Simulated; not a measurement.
## MgPd (Pm-3m): heat capacity C_V against temperature, fitted and tested on a withheld row

System: MgPd (Pm-3m), 1 Mg and 1 Pd in the cell. Cell as run: a = 3.142, b = 3.142, c = 3.142 Å, angles 90.0, 90.0, 90.0°, 2 atoms. From the study “MgPd (Pm-3m): from the cell to its phonons”.

Method: DFT PBEsol, scalar-relativistic, plane waves, PAW. Settings shared by all rows: cutoff 420 eV, 16×16×16 k-mesh, 4×4×4 q-mesh, Methfessel-Paxton occupations, smearing width 0.2 eV. The program's warnings: eigensolver not converged. A phonon run warned that its eigensolver left some bands unconverged in a pass. These are harmonic frequencies at zero temperature: anharmonic shifts, linewidths and thermal expansion are left out.

Harmonic thermodynamic functions per atom, from the density of states. Interpolated from a 4×4×4 q mesh.

Computed values, one withheld:

| temperature (K) | heat capacity C_V (J/mol-atom/K) |
| --- | --- |
| 0 | 0.00 |
| 50 | 6.93 |
| 100 | 14.64 |
| 200 | 21.17 |
| 300 | 23.11 |
| 400 | ? |
| 500 | 24.25 |
| 600 | 24.46 |
| 700 | 24.58 |
| 800 | 24.67 |
| 900 | 24.72 |
| 1000 | 24.77 |

**Question.** Choose a law, fit it, and give the withheld heat capacity C_V (temperature = 400 K).

**Law.** At high temperature the harmonic heat capacity approaches 3R as C_V = 3R (1 − Θ²/20T² + b/T⁴), a parabola in 1/T², with Θ the second-moment Debye temperature. Only rows above 0.85 × 3R are used. In symbols, C_V = c0 + c1 w + c2 w², w = 10⁴/T², with heat capacity C_V in J/mol-atom/K.

**Fit.** Least squares on 7 rows gives c0 = 24.9425, c1 = -17.7797 and c2 = 11.5898.

| temperature (K) | w | computed | fit | computed − fit |
| --- | --- | --- | --- | --- |
| 300 | 0.11111 | 23.11 | 23.110 | 0.000 |
| 500 | 0.04 | 24.25 | 24.250 | 0.000 |
| 600 | 0.027778 | 24.46 | 24.458 | 0.002 |
| 700 | 0.020408 | 24.58 | 24.584 | -0.004 |
| 800 | 0.015625 | 24.67 | 24.668 | 0.002 |
| 900 | 0.012346 | 24.72 | 24.725 | -0.005 |
| 1000 | 0.01 | 24.77 | 24.766 | 0.004 |

The intercept, 24.94, stands against 3R = 24.94 J/(mol K). From the linear term, Θ = √(−20 × 10⁴ c1 / c0) = 378 K.

**Prediction.** At temperature = 400 K, w = 0.0625, so the law predicts 23.877 J/mol-atom/K. The computed value is 23.88 J/mol-atom/K, within one unit of its last digit of the prediction. The row lies between fitted rows, so this is an interpolation. The miss is of the size of the rounding of the printed values.

The run (DFPT phonons, PBEsol, MgPd, 2 atoms, k-mesh 16×16×16, cutoff 420 eV, q-mesh 4×4×4) took 15 min on 4 threads of Arm Neoverse N1, shared host.

[Hosts, paths, dates, database ids (printed as entryN), source tags and the programs' standing remarks are cut or masked in the printed files.]
